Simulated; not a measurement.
## Where V_P puts its levels in the gap of SrCd2P2 (P-3m1)

Wanted: the transition levels of a vacancy in SrCd2P2 (P-3m1), from a cell of 40 host atoms with 1 P taken out.

Main program and level: unnamed code; place-levels on PBEsol runs: charge-transition levels and formation energies with image-charge correction and potential alignment at the atomic sites.

## 1. The starting structure

The cell holds 39 atoms: 8 Sr, 16 Cd and 15 P. Its edges and angles: a = 8.618 Å, b = 8.618 Å, c = 14.368 Å, α = 90.0°, β = 90.0°, γ = 120.0°. It derives from SrCd2P2 (space group P-3m1). Nearest the centre at fractional (0.333, 0.667, 0.374): Cd31 at 2.62 Å, Cd2 at 2.62 Å, Cd12 at 2.62 Å, Cd13 at 2.75 Å, Sr35 at 3.08 Å, Sr15 at 3.08 Å, Sr25 at 3.08 Å, P33 at 4.31 Å.

The host's dielectric constants go in as inputs: (12.06, 12.06, 10.95) for the electrons alone, (18.72, 18.72, 23.60) with the ions, computed on the host (DFPT, PBEsol).

The cell's shortest repeat is 8.6 Å.

## 2. Charge states

Levels follow from differences of total energies between charge states, each relaxed by itself.

The atoms start from small random displacements, which break the site symmetry. Forces are taken at the zone centre alone. The cell holds 1 electron fewer than the neutral one, with a uniform background that keeps it neutral on the whole.

One of the inputs; charge, spin and start change from state to state.

qp1.relax/input.yaml reads:

```yaml
crystal:
  lattice:
    - [8.61848826, 0.0, 0.0]
    - [-4.30924413, 7.46382977, 0.0]
    - [0.0, 0.0, 14.36849301]
  atoms:
    - { symbol: Sr, position: [0.0, 0.0, 0.0] }
    - { symbol: Cd, position: [0.16666667, 0.33333333, 0.31757523] }
    - { symbol: Cd, position: [0.33333333, 0.16666667, 0.18242477] }
    - { symbol: P, position: [0.33333333, 0.16666667, 0.37372976] }
    - { symbol: P, position: [0.16666667, 0.33333333, 0.12627024] }
    - { symbol: Sr, position: [0.0, 0.0, 0.5] }
    - { symbol: Cd, position: [0.16666667, 0.33333333, 0.81757523] }
    - { symbol: Cd, position: [0.33333333, 0.16666667, 0.68242477] }
    - { symbol: P, position: [0.33333333, 0.16666667, 0.87372976] }
    - { symbol: P, position: [0.16666667, 0.33333333, 0.62627024] }
    - { symbol: Sr, position: [0.0, 0.5, 0.0] }
    - { symbol: Cd, position: [0.16666667, 0.83333333, 0.31757523] }
    - { symbol: Cd, position: [0.33333333, 0.66666667, 0.18242477] }
    - { symbol: P, position: [0.16666667, 0.83333333, 0.12627024] }
    - { symbol: Sr, position: [0.0, 0.5, 0.5] }
    - { symbol: Cd, position: [0.16666667, 0.83333333, 0.81757523] }
    - { symbol: Cd, position: [0.33333333, 0.66666667, 0.68242477] }
    - { symbol: P, position: [0.33333333, 0.66666667, 0.87372976] }
    - { symbol: P, position: [0.16666667, 0.83333333, 0.62627024] }
    - { symbol: Sr, position: [0.5, 0.0, 0.0] }
    - { symbol: Cd, position: [0.66666667, 0.33333333, 0.31757523] }
    - { symbol: Cd, position: [0.83333333, 0.16666667, 0.18242477] }
    - { symbol: P, position: [0.83333333, 0.16666667, 0.37372976] }
    - { symbol: P, position: [0.66666667, 0.33333333, 0.12627024] }
    - { symbol: Sr, position: [0.5, 0.0, 0.5] }
    - { symbol: Cd, position: [0.66666667, 0.33333333, 0.81757523] }
    - { symbol: Cd, position: [0.83333333, 0.16666667, 0.68242477] }
    - { symbol: P, position: [0.83333333, 0.16666667, 0.87372976] }
    - { symbol: P, position: [0.66666667, 0.33333333, 0.62627024] }
    - { symbol: Sr, position: [0.5, 0.5, 0.0] }
    - { symbol: Cd, position: [0.66666667, 0.83333333, 0.31757523] }
    - { symbol: Cd, position: [0.83333333, 0.66666667, 0.18242477] }
    - { symbol: P, position: [0.83333333, 0.66666667, 0.37372976] }
    - { symbol: P, position: [0.66666667, 0.83333333, 0.12627024] }
    - { symbol: Sr, position: [0.5, 0.5, 0.5] }
    - { symbol: Cd, position: [0.66666667, 0.83333333, 0.81757523] }
    - { symbol: Cd, position: [0.83333333, 0.66666667, 0.68242477] }
    - { symbol: P, position: [0.83333333, 0.66666667, 0.87372976] }
    - { symbol: P, position: [0.66666667, 0.83333333, 0.62627024] }
  host:
    repeats: [2, 2, 2]
    atoms:
      - { symbol: Sr, position: [0.0, 0.0, 0.0] }
      - { symbol: Cd, position: [0.33333333, 0.66666667, 0.63515045] }
      - { symbol: Cd, position: [0.66666667, 0.33333333, 0.36484955] }
      - { symbol: P, position: [0.66666667, 0.33333333, 0.74745951] }
      - { symbol: P, position: [0.33333333, 0.66666667, 0.25254049] }
total_charge: 1
basis:
  ecutwfc: 420
  xc_grid: 2
hamiltonian:
  xc: pbesol
kpoints:
  mp_grid: { grid: [1, 1, 1] }
scf:
  occupations: { method: fixed }
  max_iter: 100
output:
  forces: true
  charged_corrections:
    epsilon: [12.06, 12.06, 10.95]
    static_epsilon: [18.72, 18.72, 23.6]
    defect_position: [0.333333, 0.666667, 0.372837]
relax:
  f_tol: 0.02
  max_steps: 80
  random_displacement: { seed: 5778 }
checkpoint:
  write: "../qp1.relax.run"
  compress: false
  write_wavefunctions: true
  write_every: 100000
```

Run with:

```sh
$ dft run input.yaml --threads 4 --pin off --max-ram 6594MiB --backend cpu --events-out ev --progress --plain --runs-dir out
```

Defect states can disperse in a cell of this size, so the energy is taken again at a 2×2×2 shifted mesh, on the relaxed structure.

The run of this state that the levels use, under PBEsol:

qp1.point/input.yaml reads:

```yaml
crystal:
  checkpoint: "../qp1.relax.run"
  host: checkpoint
total_charge: 1
basis:
  ecutwfc: 420
  xc_grid: 2
hamiltonian:
  xc: pbesol
kpoints:
  mp_grid: { grid: [2, 2, 2], shift: [0.5, 0.5, 0.5] }
scf:
  occupations: { method: fermi_dirac, width: 0.01 }
  max_iter: 100
output:
  forces: true
  eigenvalues: true
  charged_corrections:
    epsilon: [12.06, 12.06, 10.95]
    static_epsilon: [18.72, 18.72, 23.6]
    defect_position: [0.333333, 0.666667, 0.372837]
  eigenstates: { localisation: true }
  populations: true
  band_densities: [{ bands: [v1, v1] }, { bands: [c1, c1] }]
  write_density: true
  write_potential: true
  volumetric_format: npy
  elf: true
checkpoint:
  read: "../qp1.relax.run"
  write: "../qp1.point.run"
  compress: false
  write_wavefunctions: false
  write_every: 100000
```

Relaxations under PBEsol at the zone centre alone; times on 4 threads of Arm Neoverse V2, shared host:

```csv
charge,moment (μB),occupations,outcome,steps,largest displacement against the far atoms (Å),time
0,1,fixed,converged,6,0.27,61 s
+1,0,fixed,converged,5,0.21,24 s
+2,1,fixed,converged,6,0.18,62 s
+3,0,fixed,not converged,-,-,30 s
+3,0,fermi-dirac,converged,5,0.18,51 s
```

Single points under PBEsol at a 2×2×2 shifted mesh; times on 4 threads of Arm Neoverse V2, shared host:

```csv
charge,moment (μB),occupations,outcome,time
0,1,fermi-dirac,converged,2.7 min
+1,0,fermi-dirac,converged,82 s
+2,1,fermi-dirac,converged,2.6 min
+3,0,fermi-dirac,converged,1.9 min
```

Distances (Å) from the ideal centre to the nearest atoms after relaxation with PBEsol:

```csv
charge,moment (μB),1.,2.,3.,4.,5.,6.
0,1,Cd 2.59,Cd 2.64,Cd 2.64,Cd 2.64,Sr 3.26,Sr 3.27
+1,0,Cd 2.56,Cd 2.61,Cd 2.62,Cd 2.62,Sr 3.25,Sr 3.25
+2,1,Cd 2.57,Cd 2.60,Cd 2.61,Cd 2.61,Sr 3.23,Sr 3.24
+3,0,Cd 2.56,Cd 2.61,Cd 2.61,Cd 2.61,Sr 3.22,Sr 3.22
```

## 3. Levels against the band edges, PBEsol

A charged cell interacts with its images and the background, and its potential has another zero than the host's. place-levels removes the first by a point-charge model, screened by the static dielectric constant since the ions have relaxed around the charge, and the second by comparing potentials at atoms far from the defect.

The host is a run of the defect-free crystal in the same cutoffs, grids and k-points, so that basis and sampling errors cancel in part in the differences. The host is run in a cell of 5 atoms on a matching mesh. Its band edges are searched through the zone by a band path, so the gap is smaller than, or equal to, that on the mesh. Chemical potentials are energies per atom of P (black phosphorus), run with the same functional and cutoff.

levels.point.yaml reads:

```yaml
host:
  run: host.point.run
states: [q0_M1.point.run, qp1.point.run, qp2_M1.point.run, qp3.point.run]
geometry_from:
  q0_M1.point.run: q0_M1.relax.run
  qp1.point.run: qp1.relax.run
  qp2_M1.point.run: qp2_M1.relax.run
  qp3.point.run: qp3.relax_smeared.run
  host.point.run: host.relax.run
chemical_potentials:
  P:
    energy: -740.035931
    dataset: <sha256 of the dataset>
```

Run with:

```sh
$ dft place-levels levels.point.yaml -- --threads 4 --pin off --max-ram 6594MiB
```

Numbers of over 12 decimals in the logs are rounded to 6 here.

The log of the run:

```text
[... repeated set-up lines and file paths are left out, and long positions are rounded to six places ...]
(+3/+2) 0.000 eV above the valence edge (-0.646 eV without the band-filling correction), 0.687 eV under the conduction edge
(+2/+1) 0.000 eV above the valence edge (-0.558 eV without the band-filling correction), 0.687 eV under the conduction edge
(+1/0) 0.853 eV above the valence edge (+1.030 eV without the band-filling correction), in the conduction band
formation energy of charge +3: +1.590 eV with the Fermi level at the valence edge
formation energy of charge +2: +1.590 eV with the Fermi level at the valence edge
formation energy of charge +1: +1.590 eV with the Fermi level at the valence edge
formation energy of charge 0: +2.443 eV with the Fermi level at the valence edge
  edges by pbesol, gap 0.687 eV; the host is sampled to repeats of 17.24 Å
  the defect's cells are sampled to repeats of 17.24 Å, like sampling
  charge +3: -170034.0652 eV with its correction of -0.086 eV, at epsilon [18.72, 18.72, 23.6], aligned at sites: -0.3170 eV, mean over 29 atomic sites at or beyond 4.31 Å from the host's site at [0.3333, 0.6667, 0.3814] by the defect at [0.3333, 0.6667, [...]
  states[3] (qp3.point.run): levels filled in part (TS 0.010 eV): its energy is of no whole electron's
  charge +2: -170024.9266 eV with its correction of -0.140 eV, at epsilon [18.72, 18.72, 23.6], aligned at sites: -0.2624 eV, mean over 29 atomic sites at or beyond 4.31 Å from the host's site at [0.3333, 0.6667, 0.3814] by the defect at [0.3333, 0.6667, [...]
  states[2] (qp2_M1.point.run): levels filled in part (TS 0.003 eV): its energy is of no whole electron's
  charge +1: -170015.6998 eV with its correction of -0.129 eV, at epsilon [18.72, 18.72, 23.6], aligned at sites: -0.2248 eV, mean over 29 atomic sites at or beyond 4.31 Å from the host's site at [0.3333, 0.6667, 0.3814] by the defect at [0.3333, 0.6667, [...]
  charge 0: -0.005 eV for its dipole among its images, +0.000 omitted
  of states[3] (qp3.point.run): how wide its charge is, is not read beside other atoms or cores, and a band state would take no correction. [...]
  of states[2] (qp2_M1.point.run): how wide its charge is, is not read beside other atoms or cores, and a band state would take no correction. [...]
  of states[1] (qp1.point.run): how wide its charge is, is not read beside other atoms or cores, and a band state would take no correction. [...]
  of states[0] (q0_M1.point.run): a band-filling correction moves a carrier to the host's band edge, which changes its energy by -0.178 eV; [...]
```

Wall time 0.19 s (4 threads of Arm Neoverse V2, shared host).

Under PBEsol the gap is 0.69 eV, (+3/+2) 0.00 (with band filling), (+2/+1) 0.00 (with band filling), (+1/0) 0.85 (outside the gap) (with band filling) eV.

Levels between the charges placed, in eV above the valence top:

```csv
,gap (eV),(+3/+2),(+2/+1),(+1/0)
PBEsol,0.69,0.00,0.00,0.85
```

Corrections by state:

```csv
charge,moment (μB),image terms and alignment (eV),band filling (eV),ε used,"over the lowest of its charge, as the program ranks them, band filling apart (eV)"
+3,0.0,-0.086,-1.205,"principal values (18.72, 18.72, 23.60)",0.000
+2,1.0,-0.140,-0.558,"principal values (18.72, 18.72, 23.60)",0.000
+1,0.0,-0.129,-,"principal values (18.72, 18.72, 23.60)",0.000
0,1.0,-0.005,-0.178,-,0.000
```

From the program's caveats on the states, each cut to its opening words:

- charge +3, +2 (1 μB), +1: how wide its charge is, is not read beside other atoms or cores, and a band state would take no correction
- charge +3: a band-filling correction moves a carrier to the host's band edge, which changes its energy by -1.205 eV
- charge +3: its alignment with the host at atomic sites is doubtful: the mean over the far sites moves by +0.1307 eV from their farther parts to their nearer, more than [...]
- charge +3: the host's ions (past the first shell or, of a walk that freed a part, those that it held) aren't shown at rest: they stand up to 0.118 Å off their sites, 0.31 [...]
- charge +3: its sublattices stand up to 0.0507 Å off the host's, which by the two runs' forces adds about -0.17 eV to its energy against the host's, and moves the band [...]
- charge +3: its displacements don't fall off away from the defect: farther atoms stand 0.041 Å off the host's places
- charge +2 (1 μB): a band-filling correction moves a carrier to the host's band edge, which changes its energy by -0.558 eV
- charge +2 (1 μB): its alignment with the host at atomic sites is doubtful: the mean over the far sites moves by +0.0698 eV from their farther parts to their nearer, more than [...]
- charge +2 (1 μB): the host's ions (past the first shell or, of a walk that freed a part, those that it held) aren't shown at rest: they stand up to 0.124 Å off their sites, 0.55 [...]
- charge +2 (1 μB): its sublattices stand up to 0.0417 Å off the host's, which by the two runs' forces adds about -0.09 eV to its energy against the host's, and moves the band [...]
- charge +2 (1 μB): its displacements don't fall off away from the defect: farther atoms stand 0.049 Å off the host's places
- charge +2 (1 μB): its moments are held at its close (magnetization.spin_locking), by a field of 0.030 eV a Bohr magneton, and its energy and levels are of the state that this [...]
- charge +1: the host's ions (past the first shell or, of a walk that freed a part, those that it held) aren't shown at rest: they stand up to 0.130 Å off their sites, 1.68 [...]
- charge +1: its sublattices stand up to 0.0492 Å off the host's, which by the two runs' forces adds about -0.07 eV to its energy against the host's, and moves the band [...]

Chemical potentials of the elements' reference phases, run alike. Formation energies (elemental references), with the Fermi level at the valence top and at the conduction bottom (gap 0.69 eV):

```csv
charge,at valence top (eV),at conduction bottom (eV),correction included (eV)
+3,1.59,3.65,-1.29
+2,1.59,2.96,-0.70
+1,1.59,2.28,-0.13
0,2.44,2.44,-0.18
```

(Fermi level (eV), lowest formation energy (eV)): (0.00, 1.59), (0.06, 1.65), (0.12, 1.71), (0.19, 1.78), (0.25, 1.84), (0.31, 1.90), (0.37, 1.96), (0.44, 2.03), (0.50, 2.09), (0.56, 2.15), (0.62, 2.21), (0.69, 2.28)

## 4. Placing the levels, LDA

LDA on the same structure is run to see how far the result rests on the functional, though not on the errors that semilocal functionals share; the sampling changes too, to the zone centre alone, so differences hold both changes.

qp1.lda/input.yaml, as its differences from qp1.point/input.yaml of step 2:

```diff
@@ -8,5 +8,5 @@
 hamiltonian:
-  xc: pbesol
+  xc: lda
 kpoints:
-  mp_grid: { grid: [2, 2, 2], shift: [0.5, 0.5, 0.5] }
+  mp_grid: { grid: [1, 1, 1] }
 scf:
@@ -27,6 +27,4 @@
   volumetric_format: npy
-  elf: true
 checkpoint:
-  read: "../qp1.relax.run"
-  write: "../qp1.point.run"
+  write: "../qp1.lda.run"
   compress: false
```

The job ended after 9.7 s (4 threads; peak memory 1 GiB; 36 s of CPU time).

levels.lda.yaml reads:

```yaml
host:
  run: host.lda.run
states: [q0_M1.lda.run, qp1.lda.run, qp2_M1.lda.run, qp3.lda.run]
geometry_from:
  q0_M1.lda.run: q0_M1.relax.run
  qp1.lda.run: qp1.relax.run
  qp2_M1.lda.run: qp2_M1.relax.run
  qp3.lda.run: qp3.relax_smeared.run
  host.lda.run: host.relax.run
chemical_potentials:
  P:
    energy: -725.958304
    dataset: <sha256 of the dataset>
```

Run with:

```sh
$ dft place-levels levels.lda.yaml -- --threads 4 --pin off --max-ram 6594MiB
```

The log of the run:

```text
[...]
formation energy of charge +3: -0.952 eV with the Fermi level at the valence edge
formation energy of charge +2: -0.952 eV with the Fermi level at the valence edge
formation energy of charge +1: -0.952 eV with the Fermi level at the valence edge
formation energy of charge 0: -0.444 eV with the Fermi level at the valence edge
  edges by lda, gap 0.472 eV; the host is sampled to repeats of 8.62 Å
[... the lines on each state left out ...]
```

It took 0.19 s on 4 threads.

Under LDA the gap is 0.47 eV, (+3/+2) 0.00 (with band filling), (+2/+1) 0.00 (with band filling), (+1/0) 0.51 (outside the gap) (with band filling) eV; the stage before (PBEsol, at other k-points) gave a gap of 0.69 eV and levels within 0.35 eV of these.

## 5. Side by side

Levels between neighbouring charges, in eV above each run's own valence top:

```csv
,gap (eV),(+3/+2),(+2/+1),(+1/0),CPU time a state at this stage (restarts are quicker than cold starts)
"PBEsol, 2×2×2 shifted mesh",0.69,0.00,0.00,0.85,8.3 min
"LDA on PBEsol structures, zone centre alone",0.47,0.00,0.00,0.51,77 s
```

## 6. Summary of results

| Property | Result |
| --- | --- |
| gap of the host | 0.69 eV (PBEsol) |
| level (plus 3/plus 2) | 0.00 eV above the valence top (-0.65 eV above the valence top without the band-filling term) |
| level (plus 2/plus 1) | 0.00 eV above the valence top (-0.56 eV above the valence top without the band-filling term) |
| level (plus 1/0) | 0.85 eV above the valence top, past the conduction bottom (1.03 eV above the valence top without the band-filling term) |
| lowest of the charges placed, just above the valence top (0.02 eV) | +1 |
| lowest of the charges placed, just below the conduction bottom (0.02 eV) | +1 |
| lowest formation energy at mid-gap of the charges run, elemental references | 1.93 eV |

**Reading.** Of the charges placed (0, +1, +2 and +3), +1 is the lowest from 0.02 eV above the valence top to 0.02 eV below the conduction bottom, a gap of 0.69 eV. Charges below 0 were not placed, so these runs say nothing of levels that involve them. States placed: +3 at 0 μB; +2 at 1 μB; +1 at 0 μB; 0 at 1 μB. Other spin states or structures, where not listed, weren't placed. The program finds carriers beyond a band edge of the host and adds a band-filling term at charge 0 (-0.18 eV), +2 (-0.56 eV) and +3 (-1.20 eV); steps to such a charge show no bound level, and a defect level inside a band would be read the same way. The program doubts the alignment of potentials for at least one state, a sign that the cell is small. Limits: the images are only 8.6 Å apart; PBEsol makes the gap too small and tends to spread out bound carriers; spin–orbit coupling, which can matter with heavy atoms, is left out; force components of up to 1.09 eV/Å remain in a run at the final settings.

[Logs are printed without paths, hosts, clocks, repeated set-up lines and the standing remarks that a program may print on its own settings, such as how far it seeks lower states.]

[Hosts, paths, dates, database ids (printed as entryN), source tags and the programs' standing remarks are cut or masked in the printed files.]

[Where a table of states has a column of steps, it counts the stored structures, which are thinned; the runs took as many ionic steps or more.]

[A defect's name tells the site on which it was built; relaxed atoms can leave that site.]

[For some hosts the program warned that the k-mesh of the response run may be too coarse for force constants and the static dielectric constant; such warnings are not shown here.]
